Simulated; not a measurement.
# Li_i (10-fold void) in LiMgVO4 (Cmcm), charge −1, part 2 of 2

Aim: the structure, spin and electronic states of Li_i (10-fold void) in LiMgVO4 (Cmcm) with charge −1. The model is a cell of 56 host atoms with 1 Li put in.

Plane-wave PAW DFT, PBEsol; relaxation and single points of a defect supercell at fixed charge in a uniform background.

So far: The starting structure; Relaxing the atoms, PBEsol.

## (3) Levels and charges at this geometry

Level of this step: plane-wave PAW DFT, PBEsol; single point of a charged defect supercell on the structure relaxed with PBEsol.

Defect states can disperse in a cell of this size, so the energy is taken again at a 2×2×2 shifted mesh, on the relaxed structure. This run also reports how far each state near the gap is spread, and the spin density at the nuclei.

The sampling is now a 2×2×2 shifted mesh.

qm1_M2.point/input.yaml reads:

```yaml
crystal:
  checkpoint: "../qm1_M2.relax.run"
  host: checkpoint
total_charge: -1
basis:
  ecutwfc: 420
  xc_grid: 2
hamiltonian:
  xc: pbesol
kpoints:
  mp_grid: { grid: [2, 2, 2], shift: [0.5, 0.5, 0.5] }
magnetization:
  spin_polarized: true
  initial_magnetization: 2
  spin_locking: { lock_magnetization: hard }
scf:
  occupations: { method: fermi_dirac, width: 0.01 }
  max_iter: 60
output:
  forces: true
  eigenvalues: true
  charged_corrections:
    epsilon: [3.63, 3.69, 3.6]
    static_epsilon: [12.15, 8.58, 7.38]
    defect_position: [0.512065, 0.487935, 0.487935]
  eigenstates: { localisation: true }
  populations: true
  efg: {}
checkpoint:
  read: "../qm1_M2.relax.run"
  write: "../qm1_M2.point.run"
  compress: false
  write_wavefunctions: false
  write_every: 100000
```

The run is started by

```bash
$ dft run input.yaml --threads 4 --pin off --max-ram 7536MiB --backend cpu --events-out ev --progress --plain --runs-dir out
```

Numbers of over 12 decimals in the logs are rounded to 6 here.

The program printed:

```text
[...]
crystal.checkpoint: the structure is that of <dir>, a `relax` run, at its step 7: its result, under pbesol at a charge of -1 e; 57 atoms read, 0 with a starting moment; crystal.structure_sha256 for this input is
[...]
Crystal: 57 atoms, lattice volume = 599.453 Å³
Basis set: ecut = 420 eV, 11639 PW (Γ), exchange–correlation on 144×120×144 points (8 copies of the dense FFT grid, shifted against one another)
Bands: 260, of which v1, the nominal top of the filled ones, is band 202 counted from 1 (201 counted from 0)
Symmetry: 1 space group operations
[...]
k-points: 4 of 8 (time reversal used)
[...]
Stability of the state it starts from, as read at its close in the collinear treatment: not read negative (Ritz values of 1 − χ₀K, real part plus size of imaginary part, from 0.92 to 1.1, by its mixing steps under no symmetry); [...]
Starting moments: Σ|m| = 2 μB on 57 of 57 sites; this step starts from the density that it was given
[...]
iter 1 solved again at ethr=4.15e-6 eV; its pass at ethr=3.10e-3 eV (dr2=1.68e-2 eV) is discarded
[...]
SCF iter  15: F=-58204.355423 eV  HF=-58204.355423 eV  |F-HF|=2.31e-9  |Δ(HF+E_count)|=  2.40e-10  Δρ=4.69e-7 (↑4.69e-7 ↓2.23e-7)  dr2=3.51e-9  dr2_m=2.04e-10  M=2.000 μB ∫|m|=2.349 μB  ethr=8.38e-12  ⟨swp⟩=2.0  Hψ=3616  notcnv=0
SCF 1 converged in 15 iterations: F = -58204.355423 eV  dr2 = 3.51e-9
[...]
SCF converged after 15 iterations
[...]
Magnetization: 2.0000 μB (203.0000 up, 201.0000 down)
Absolute magnetization: 2.3550 μB (∫|ρ↑−ρ↓|, with the PAW one-centre terms)
[...]
Per-site moments (μB) at R_I (Å): [(0.000474433, 0.791958), (0.00187742, 0.764015), (0.000856871, 0.762600), [... 54 left out ...]
Free energy (F): -58204.355423 eV
[...]
Internal energy: -58204.353602 eV  (E = F + TS)
E sigma→0 (E₀):  -58204.354512 eV
Entropy (-TS):   -0.001822 eV (-0.032 meV/atom)
Fermi energy:    8.905104 (↑ 8.905108, ↓ 7.204421) eV
[...]
--- Forces (eV/Å), atoms counted from 1 ---
  atom   1  Li     0.00036082     0.00179523    -0.00492434
  atom   2  Li    -0.00061622     0.00214195    -0.00572100
  [... 4 atoms left out ...]
  atom   7  Li    -0.00182783    -0.00005567     0.00296425
  [... 10 atoms left out ...]
  atom  18  V      0.03724381     0.01238728    -0.01988693
  [... 6 atoms left out ...]
  atom  25  O     -0.00842437     0.00591891     0.04979103
  [... 5 atoms left out ...]
  atom  31  O     -0.00468535     0.01663133     0.00483805
  [... 2 atoms left out ...]
  atom  34  O      0.01083459    -0.00959896    -0.00396644
  [... 9 atoms left out ...]
  atom  44  O      0.00940687    -0.00738825    -0.04459451
  atom  45  O     -0.00972596     0.00819795     0.00473594
  [... 6 atoms left out ...]
  atom  52  O      0.01457144    -0.00911222    -0.00941071
  [... 4 atoms left out ...]
  atom  57  Li    -0.00219786    -0.00118403    -0.00000890
  max |Σ_I F_I| component: 6.32e-6 eV/Å
--- PAW observables at the nuclei: V_zz in 10²¹ V/m², potentials from the cell's mean, atoms counted from 1 ---
  [... 2 lines on atoms farther from the defect left out ...]
  atom   2  Li V_zz =    -0.080248   η = 0.0839   by run symmetry: allowed
            electrostatic potential = -169.331454 V   contact ρ = 93.076722 e/Å³   contact ρ_s (e/Å³): all electrons +0.047406, valence +0.046834
  [... 8 lines on atoms farther from the defect left out ...]
  atom   7  Li V_zz =    -0.080426   η = 0.0804   by run symmetry: allowed
[...]
atom  18  V  V_zz =    -5.883132   η = 0.5787   by run symmetry: allowed
[...]
atom  25  O  V_zz =    -0.465269   η = 0.6310   by run symmetry: allowed
[...]
atom  31  O  V_zz =    -3.359974   η = 0.7501   by run symmetry: allowed
[...]
atom  34  O  V_zz =    -3.352779   η = 0.7478   by run symmetry: allowed
[...]
atom  44  O  V_zz =    -0.468691   η = 0.6273   by run symmetry: allowed
[...]
atom  45  O  V_zz =    -3.338101   η = 0.7239   by run symmetry: allowed
[...]
atom  52  O  V_zz =    -3.336235   η = 0.7174   by run symmetry: allowed
[...]
atom  57  Li V_zz =    +0.257626   η = 0.8097   by run symmetry: allowed
[...]
F Makov-Payne    = n/a  (the rows are of the electrons' constant alone; dft place-levels tells what screens the charge)
[...]
--- Band table (eV; the first three rows and the last of 8) ---
[...]
[... further k-points left out ...]
--- Löwdin populations: 57 sites ---
  site symbol       q [e]    m [muB]
     0     Li      2.2979     0.0019
     1     Li      2.2937     0.0076
  [... 4 atoms left out ...]
     6     Li      2.2937     0.0076
  [... 10 atoms left out ...]
    17      V     11.8012     0.7173
  [... 6 atoms left out ...]
    24      O      6.8368    -0.0234
  [... 5 atoms left out ...]
    30      O      7.0299     0.0268
  [... 2 atoms left out ...]
    33      O      7.0298     0.0268
  [... 9 atoms left out ...]
    43      O      6.8371    -0.0234
    44      O      7.0298     0.0275
  [... 6 atoms left out ...]
    51      O      7.0298     0.0276
  [... 4 atoms left out ...]
    56     Li      2.2756     0.0005
  spilling = 0.005883 (of n_electrons = 404.000000)
```

Elapsed: 2.3 min, on 4 threads of Arm Neoverse V1, shared host; peak memory 3.4 GiB; 8.5 min of CPU time.

Under PBEsol at a 2×2×2 shifted mesh the largest force component on this structure is 0.06 eV/Å.

From eigenstates.tsv, first k-point; energies on the run's zero. The participation number counts the atoms that a state is spread over, of 57; bands count from 0.

| spin | band | energy (eV) | occupation | participation | largest share on | share |
| --- | --- | --- | --- | --- | --- | --- |
| down | 195 | 4.907 | 1.00 | 23.1 | O45 | 0.09 |
| down | 196 | 5.069 | 1.00 | 15.7 | O45 | 0.11 |
| down | 197 | 5.167 | 1.00 | 18.5 | O25 | 0.10 |
| down | 198 | 5.209 | 1.00 | 26.0 | O45 | 0.06 |
| down | 199 | 5.343 | 1.00 | 18.0 | O45 | 0.08 |
| down | 200 | 5.408 | 1.00 | 19.4 | O44 | 0.11 |
| down | 201 | 9.003 | 0.00 | 11.5 | V17 | 0.13 |
| down | 202 | 9.052 | 0.00 | 7.4 | V19 | 0.24 |
| down | 203 | 9.108 | 0.00 | 10.4 | V20 | 0.16 |
| down | 204 | 9.139 | 0.00 | 11.7 | V17 | 0.14 |
| down | 205 | 9.140 | 0.00 | 9.8 | V19 | 0.18 |
| up | 197 | 5.163 | 1.00 | 20.0 | O25 | 0.09 |
| up | 198 | 5.188 | 1.00 | 26.9 | O27 | 0.06 |
| up | 199 | 5.321 | 1.00 | 19.4 | O45 | 0.08 |
| up | 200 | 5.410 | 1.00 | 21.2 | O44 | 0.10 |
| up | 201 | 8.711 | 1.00 | 6.3 | V23 | 0.27 |
| up | 202 | 8.855 | 0.99 | 7.4 | V18 | 0.25 |
| up | 203 | 8.952 | 0.01 | 14.4 | V18 | 0.11 |
| up | 204 | 8.994 | 0.00 | 9.0 | V19 | 0.21 |
| up | 205 | 9.015 | 0.00 | 8.6 | V22 | 0.23 |
| up | 206 | 9.017 | 0.00 | 12.5 | V21 | 0.15 |
| up | 207 | 9.050 | 0.00 | 13.6 | V20 | 0.13 |

Under PBEsol at the first k-point of a 2×2×2 shifted mesh, the highest filled state is spin up, spread over 7 of 57 atoms, and the lowest empty one, 0.10 eV above it, is spin up, spread over 14 of 57 atoms.

Löwdin populations of the atoms near the centre, and their excess over far atoms of the same element, which can also hold differences between inequivalent host sites (the log counts sites from 0):

| atom | distance from the centre (Å) | electrons | excess |
| --- | --- | --- | --- |
| Li57 | 0.14 | 2.276 | -0.022 |
| O31 | 1.96 | 7.030 | 0.159 |
| O45 | 1.96 | 7.030 | 0.159 |
| O34 | 2.14 | 7.030 | 0.159 |
| O52 | 2.15 | 7.030 | 0.159 |
| O44 | 2.16 | 6.837 | -0.034 |
| O25 | 2.17 | 6.837 | -0.034 |
| Li2 | 2.20 | 2.294 | -0.004 |

The largest moments in the atoms' spheres: V23 0.50, V18 0.50, V24 0.06, V17 0.06, V20 0.06, V21 0.06 μB.

Isotropic hyperfine couplings from the contact spin densities (Fermi contact term with core polarisation, no dipolar part), the largest:

| atom | isotope | distance from the centre (Å) | contact spin density (e/Å³) | A (MHz) |
| --- | --- | --- | --- | --- |
| V23 | 51V | 2.23 | -0.487 | -42.5 |
| V18 | 51V | 2.23 | -0.487 | -42.4 |
| Li7 | 7Li | 2.21 | 0.0475 | 6.1 |
| Li2 | 7Li | 2.20 | 0.0474 | 6.1 |
| V24 | 51V | 4.36 | -0.0594 | -5.2 |
| V17 | 51V | 4.52 | -0.0592 | -5.2 |
| V20 | 51V | 4.35 | -0.0585 | -5.1 |
| V21 | 51V | 4.53 | -0.0577 | -5.0 |
| V19 | 51V | 4.87 | -0.0530 | -4.6 |
| V22 | 51V | 4.86 | -0.0528 | -4.6 |

From the caveats of place-levels on the PBEsol run of this state at a 2×2×2 shifted mesh, each cut to its opening words:

- charge −1 (2 μB): it parts from the run at its places by a charge that spreads by about 2.6 Å along one vector (1.3 Å or more is wide), by its potential at epsilon [3.63, 3.69, [...]
- charge −1 (2 μB): a band-filling correction moves a carrier to the host's band edge, which changes its energy by -0.147 eV
- charge −1 (2 μB): its alignment with the host at atomic sites is doubtful: the mean over the far sites moves by -0.0630 eV from their farther parts to their nearer, more than [...]
- charge −1 (2 μB): 2 of its atoms bear a moment where their sites in the host bear none, a quarter or more of an element's: the host was run without spin, so run it with spin
- charge −1 (2 μB): its displacements don't fall off away from the defect: farther atoms stand 0.08 Å off the host's places

## (4) Summary of results

```json
{
  "charge": "−1",
  "total moment": "2.00 μB, locked in the input",
  "energy gained in the first finished relaxation of this state as set up": "2.80 eV, from the start as set up",
  "largest displacement from the places given at the start": "0.26 Å",
  "neighbours of Li57": "O 2.05, O 2.05, O 2.05, O 2.05, O 2.16, O 2.16, Li 2.20, Li 2.20 Å",
  "highest filled state at the first k-point": "spin up, spread over 7 of 57 atoms",
  "lowest empty state at the first k-point": "0.10 eV above it, spin up, spread over 14 of 57 atoms",
  "largest moment in an atom's sphere": "0.50 μB on V23; 1 other comes within a tenth of that"
}
```

At charge −1 the cell relaxes by 2.80 eV from its start (a figure that depends in part on that start) in its first finished relaxation; after the last one (PBEsol) atoms stand up to 0.26 Å from the places given at the start; at the first k-point the highest filled state is spread over 7 of 57 atoms and the lowest empty one lies 0.10 eV above it. place-levels (PBEsol) holds charge −1 at 2 μB (lowest) and 0 μB (0.17 eV over the lowest), and puts (0/−1) at 3.41 eV (with band filling) (no change of the lowest state) above the valence top, with a gap of 3.41 eV. The energy fell by 2.803 eV from the randomly displaced start; against the sites as typed, O54 ends farthest off, by 0.26 Å, once the mean shift is taken out. Against a neutral run at the same places, place-levels reads the difference in charge as wide (2.56 Å where it is widest against the cell, wide from 1.30 Å); the carrier so read can be that of either run. Under PBEsol at a 2×2×2 shifted mesh, the place-levels run that reads this state adds a band-filling term of -0.15 eV, which it does where it finds carriers beyond a band edge of the host. Limits: the images are only 8.4 Å apart; PBEsol makes the gap too small and tends to spread out bound carriers.

[Logs are printed without paths, hosts, clocks, repeated set-up lines and the standing remarks that a program may print on its own settings, such as how far it seeks lower states.]

[Hosts, paths, dates, database ids (printed as entryN), source tags and the programs' standing remarks are cut or masked in the printed files.]

[A defect's name tells the site on which it was built; relaxed atoms can leave that site.]

[For some hosts the program warned that the k-mesh of the response run may be too coarse for force constants and the static dielectric constant; such warnings are not shown here.]
